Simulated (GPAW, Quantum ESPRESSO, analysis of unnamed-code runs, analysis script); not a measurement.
Records of electronic-structure calculations.

**SnO2 (P4_2/mnm):Nb_Sn, transition levels from a 72-atom cell (GPAW)**

The cell holds 72 atoms: 23 Sn, 48 O and 1 Nb. Its edges and angles: a = 9.545 Å, b = 9.545 Å, c = 9.642 Å, α = 90.0°, β = 90.0°, γ = 90.0°. It derives from SnO2 (space group P4_2/mnm). Nearest the centre at fractional (0.500, 0.500, 0.667): Nb68 at 0.00 Å, O51 at 1.99 Å, O34 at 1.99 Å, O45 at 1.99 Å, O28 at 1.99 Å, O71 at 2.01 Å, O18 at 2.01 Å, Sn56 at 3.22 Å.

```yaml
method: GPAW plane-wave PAW DFT, PBEsol; relaxation of all atoms of a defect supercell (and 2 further levels or steps)
program: GPAW 26.7.0 and analysis script
settings_of_one_run: k points one point (1/4, 1/4, 1/4), mode pw, nbands 320, convergence density: 1e-05, forces: 0.001, cutoff 550 eV, ecut scale 550, cell from relaxed with Quantum ESPRESSO at this level in an earlier run
cost: 2 runs, 9.9 min in all on 8 MPI ranks of Arm Neoverse V2, shared host (the runs of this entry)
notes: Of the steps between neighbouring charges, (+1/0) (1.97 eV) lies outside the gap. Where such a step puts a carrier into a host band, it costs more at these k-points than at the band edge (no band-filling term is applied), and its value means little; where the carrier stays bound, the too small gap or a large relaxation puts the step outside. Keep in mind: one k-point off the zone centre stands for the whole zone; PBEsol makes the gap too small and tends to spread out bound carriers; spin–orbit coupling, which can matter with heavy atoms, is left out.
gap_of_the_host: 0.92 eV
formation_energy_at_charge_plus_1_fermi_level_at_the_valence_top_the_exchanged_atoms_from_their_elements: -4.48 eV
```

With GPAW, Nb_Sn has no stable level inside the gap between charges 0 and +1 (the lowest state changes at (+1/0) 1.97 eV), in a gap of 0.92 eV. The largest correction, 0.153 eV at charge +1, is 0.174 eV from the point charge and -0.021 eV from the shift.

[Logs are printed without paths, hosts, clocks, repeated set-up lines and the standing remarks that a program may print on its own settings, such as how far it seeks lower states.]

[Hosts, paths, dates, database ids (printed as entryN), source tags and the programs' standing remarks are cut or masked in the printed files.]

[This study's Quantum ESPRESSO runs used version 7.5.]
